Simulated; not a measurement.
# KCaF3 (Pm-3m): following an unstable mode, part 2 of 2

Aim: this structure of KCaF3 (Pm-3m) is to be tested for unstable modes, and one is followed downhill.

DFT PBEsol, scalar-relativistic, plane waves, PAW; PAW set soft_1.

So far. Step 5 (Energy along the mode, all amplitudes (two of the runs …): The lowest of the steps tried is at 0.45 Å, 15.9 meV/atom below the parent; the bottom of the well need not coincide with a step. Step 7 (The new phase in its own primitive cell): The largest force component left is 0.045 meV/Å and the pressure is -0.002 GPa, within the tolerances set. The cell now holds 16.50 Å³/atom. The relaxed cell has a = 6.098, c = 8.877 Å (conventional setting).

## Step 8: Modes of the new phase, k-mesh 6×6×6

A relaxed structure may still be a saddle point, so its zone-centre modes are computed. The response to a homogeneous field gives the Born charges and the dielectric tensor.

input.yaml

```yaml
crystal:
  lattice:
    - [-3.0488868412, 3.0488868412, 4.4384168368]
    - [3.0488868412, -3.0488868412, 4.4384168368]
    - [3.0488868412, 3.0488868412, -4.4384168368]
  atoms:
    - { symbol: K, position: [0.75, 0.25, 0.5] }
    - { symbol: K, position: [0.25, 0.75, 0.5] }
    - { symbol: Ca, position: [0.0, 0.0, 0.0] }
    - { symbol: Ca, position: [0.5, 0.5, 0.0] }
    - { symbol: F, position: [0.8154935173, 0.6845064827, 0.5] }
    - { symbol: F, position: [0.1845064827, 0.3154935173, 0.5] }
    - { symbol: F, position: [0.6845064827, 0.1845064827, 0.8690129653] }
    - { symbol: F, position: [0.3154935173, 0.8154935173, 0.1309870347] }
    - { symbol: F, position: [0.25, 0.25, 0.0] }
    - { symbol: F, position: [0.75, 0.75, 0.0] }
kpoints:
  mp_grid: { grid: [6, 6, 6] }
hamiltonian:
  xc: pbesol
  pseudopotentials: { kind: paw, paw: { folder: soft_1 }, xc_functional: pbe }
scf:
  occupations: { method: fixed }
output:
  eigenvalues: true
phonons:
  method: dfpt
  dielectric: true
  rigid_motions: translations
```

Run with:

```sh
> dft run input.yaml --threads 4 --pin off --max-ram 10240MiB --backend cpu --events-out ev --progress --plain --runs-dir out
```

It took 7.4 min on 4 threads of Arm Neoverse V1, shared host; peak memory 3.6 GiB; 29 min of CPU time.

Numbers from this step:

| Property | Result |
| --- | --- |
| sum-rule residual before enforcement | 1.72e-4 eV/Å² |
| miss of the charge sum rule | 1.26e-5 e |
| point group | 4/mmm |
| highest optical mode at the zone centre (no LO-TO term) | 452.7 cm⁻¹ |
| lowest optical zone-centre mode | -57.97 cm⁻¹ |
| mean high-frequency dielectric constant | 2.113 |
| largest Born charge (third of the trace) | 2.334 e |
| top of the zone-centre spectrum with the field | 497.9 cm⁻¹ |

Without the LO-TO term. Patterns of degenerate modes are one choice out of their space. Modes at Γ, with each element's share of the kinetic energy (negative means imaginary):

```
mode  frequency (cm⁻¹)  symmetry  K %  Ca %  F %
   1             -58.0        Eg   17     0   83
   2             -58.0        Eg   17     0   83
   3               0.0  acoustic   29    29   42
   4               0.0  acoustic   29    29   42
   5               0.0  acoustic   29    29   42
   6              58.8        Eu   47     1   52
   7              58.8        Eu   47     1   52
   8              98.4        Eg   76     0   24
   9              98.4        Eg   76     0   24
  10             121.3        Eu   19     4   77
  11             121.3        Eu   19     4   77
  12             122.2       B2g   98     0    2
  13             128.5       A2u   68     4   28
  14             137.8       B1u    0     0  100
  15             154.2       A1g    0     0  100
  16             183.7        Eu    5    44   50
  17             183.7        Eu    5    44   50
  18             194.4       A2u    4    40   57
  19             198.7        Eg    7     0   93
  20             198.7        Eg    7     0   93
  21             230.3       B2g    2     0   98
  22             290.9        Eu    0    94    6
  23             290.9        Eu    0    94    6
  24             294.7       A1u    0   100    0
  25             342.0       B1g    0     0  100
  26             354.2       A2g    0     0  100
  27             376.7        Eu    0    27   73
  28             376.7        Eu    0    27   73
  29             400.1       A2u    0    27   73
  30             452.7       A2g    0     0  100
```

Displacements in mode 1 (-58.0 cm⁻¹), the largest set to 1:
```
K1  -0.08  0.39  0.00
K2   0.08 -0.39  0.00
Ca3  0.00  0.00  0.00
Ca4  0.00  0.00  0.00
F5   0.00  0.00 -0.60
F6   0.00  0.00  0.60
F7   0.00  0.00 -0.40
F8   0.00  0.00  0.40
F9  -0.20 -1.00  0.00
F10  0.20  1.00  0.00
```

Displacements in mode 16 (183.7 cm⁻¹), the largest set to 1:
```
K1  -0.37 -0.04  0.00
K2  -0.37 -0.04  0.00
Ca3  1.00 -0.35  0.00
Ca4  0.90  0.57  0.00
F5  -0.08  0.94  0.00
F6  -0.08  0.94  0.00
F7  -0.30 -0.98  0.00
F8  -0.30 -0.98  0.00
F9  -0.87 -0.10  0.00
F10 -0.87 -0.10  0.00
```

Optical modes at the zone centre, without and with the macroscopic field of the longitudinal modes; each column is sorted by frequency, so a row need not hold one and the same mode. Modes with and without the field, by row:

```
rank among optical modes  no field (cm⁻¹)  q along (1, 0, 0) (cm⁻¹)  q along (0, 0, 1) (cm⁻¹)
                       1              -58                       -58                       -58
                       2              -58                       -58                       -58
                       3             58.8                      58.8                      58.8
                       4             58.8                      98.4                      58.8
                       5             98.4                      98.4                      98.4
                       6             98.4                     100.1                      98.4
                       7            121.3                     121.3                     121.3
                       8            121.3                     122.2                     121.3
                       9            122.2                     128.5                     122.2
                      10            128.5                     135.4                     137.8
                      11            137.8                     137.8                     154.2
                      12            154.2                     154.2                     157.6
                      13            183.7                     183.7                     183.7
                      14            183.7                     194.4                     183.7
                      15            194.4                     198.7                     198.7
                      16            198.7                     198.7                     198.7
                      17            198.7                     219.4                     230.3
                      18            230.3                     230.3                     243.8
                      19            290.9                     290.9                     290.9
                      20            290.9                     294.7                     290.9
                      21            294.7                     296.1                     294.7
                      22              342                       342                       342
                      23            354.2                     354.2                     354.2
                      24            376.7                     376.7                     376.7
                      25            376.7                     400.1                     376.7
                      26            400.1                     452.7                     452.7
                      27            452.7                     475.8                     497.9
```

Born charge (rows field, columns displacement) (e), principal values of the symmetric part by kind of site:

```
atom  atoms with these values    low  middle   high   mean
  K1                        2   1.13    1.13   1.26   1.18
 Ca3                        2   2.33    2.33   2.33   2.33
  F5                        4  -1.60   -0.96  -0.95  -1.17
  F9                        2  -1.67   -0.92  -0.92  -1.17
```

In full for F9:

```
-0.92  0.00  0.00
 0.00 -0.92  0.00
 0.00  0.00 -1.67
```

High-frequency dielectric tensor:

```
2.10 0.00 0.00
0.00 2.10 0.00
0.00 0.00 2.13
```

Transverse modes; imaginary modes are left out. Lines of the infrared spectrum (strongest = 100):

```
position (cm⁻¹)  relative intensity
             59                  33
             98                 0.0
            121                 7.2
            122                 0.0
            128                  21
            138                 0.0
            154                 0.0
            184                  27
            194                  18
            199                 0.0
            230                 0.0
            291                 7.3
            295                 0.0
            342                 0.0
            354                 0.0
            377                 100
            400                  54
            453                 0.0
```

Before it was imposed, the acoustic sum rule was missed by 1.7e-4 eV/Å² and the charge sum rule by 1.3e-5 e. Small misses are needed for a sound result but don't prove that mesh and cutoff are converged. The lowest optical mode is imaginary, 58.0i cm⁻¹, so the energy falls along it.

## Step 9: Summary of results

| Item | Value |
| --- | --- |
| unstable mode of the parent | q = (-0.5, -0.5, -0.5), 97i cm⁻¹ |
| depth at the lowest point sampled | 15.9 meV/atom |
| largest atomic shift at that point | 0.45 Å |
| space group reached (within 0.01 Å) | I4/mcm |
| energy gained over the parent (first relaxation, on the mesh of the frozen mode) | 21.3 meV/atom |
| volume per atom, phase reached | 16.5 Å³ |
| gap on the k-mesh, phase reached | 6.61 eV |
| lowest optical zone-centre mode, phase reached | -58.0 cm⁻¹ |
| highest optical mode at the zone centre (no LO-TO term), phase reached | 453 cm⁻¹ |

In words: Along this mode the structure falls into I4/mcm, 21.3 meV/atom below the parent. At the parent's cell the well is 15.88 meV/atom deep on the steps tried, with its lowest point at a shift of 0.45 Å. Relaxing atoms and cell changes the gain by +5.46 meV/atom against the lowest step (energies at zero smearing). The new phase still has an imaginary mode at the zone centre of its cell, so it is a saddle point on the way to a lower structure. Of the 4 patterns followed to their end from this parent, this one ends 3.27 meV/atom above the lowest, Imma. Another end point lies within 1 meV/atom; how such a difference moves with mesh and cutoff was not tested. Each path keeps the symmetry of its pattern, so a lower phase may lie along a pattern not tried. The PAW files were made for PBE and serve the other functionals too.

[Logs are printed without paths, hosts, clocks, repeated set-up lines and the standing remarks that a program may print on its own settings, such as how far it seeks lower states.]

[Hosts, paths, dates, database ids (printed as entryN), source tags and the programs' standing remarks are cut or masked in the printed files.]
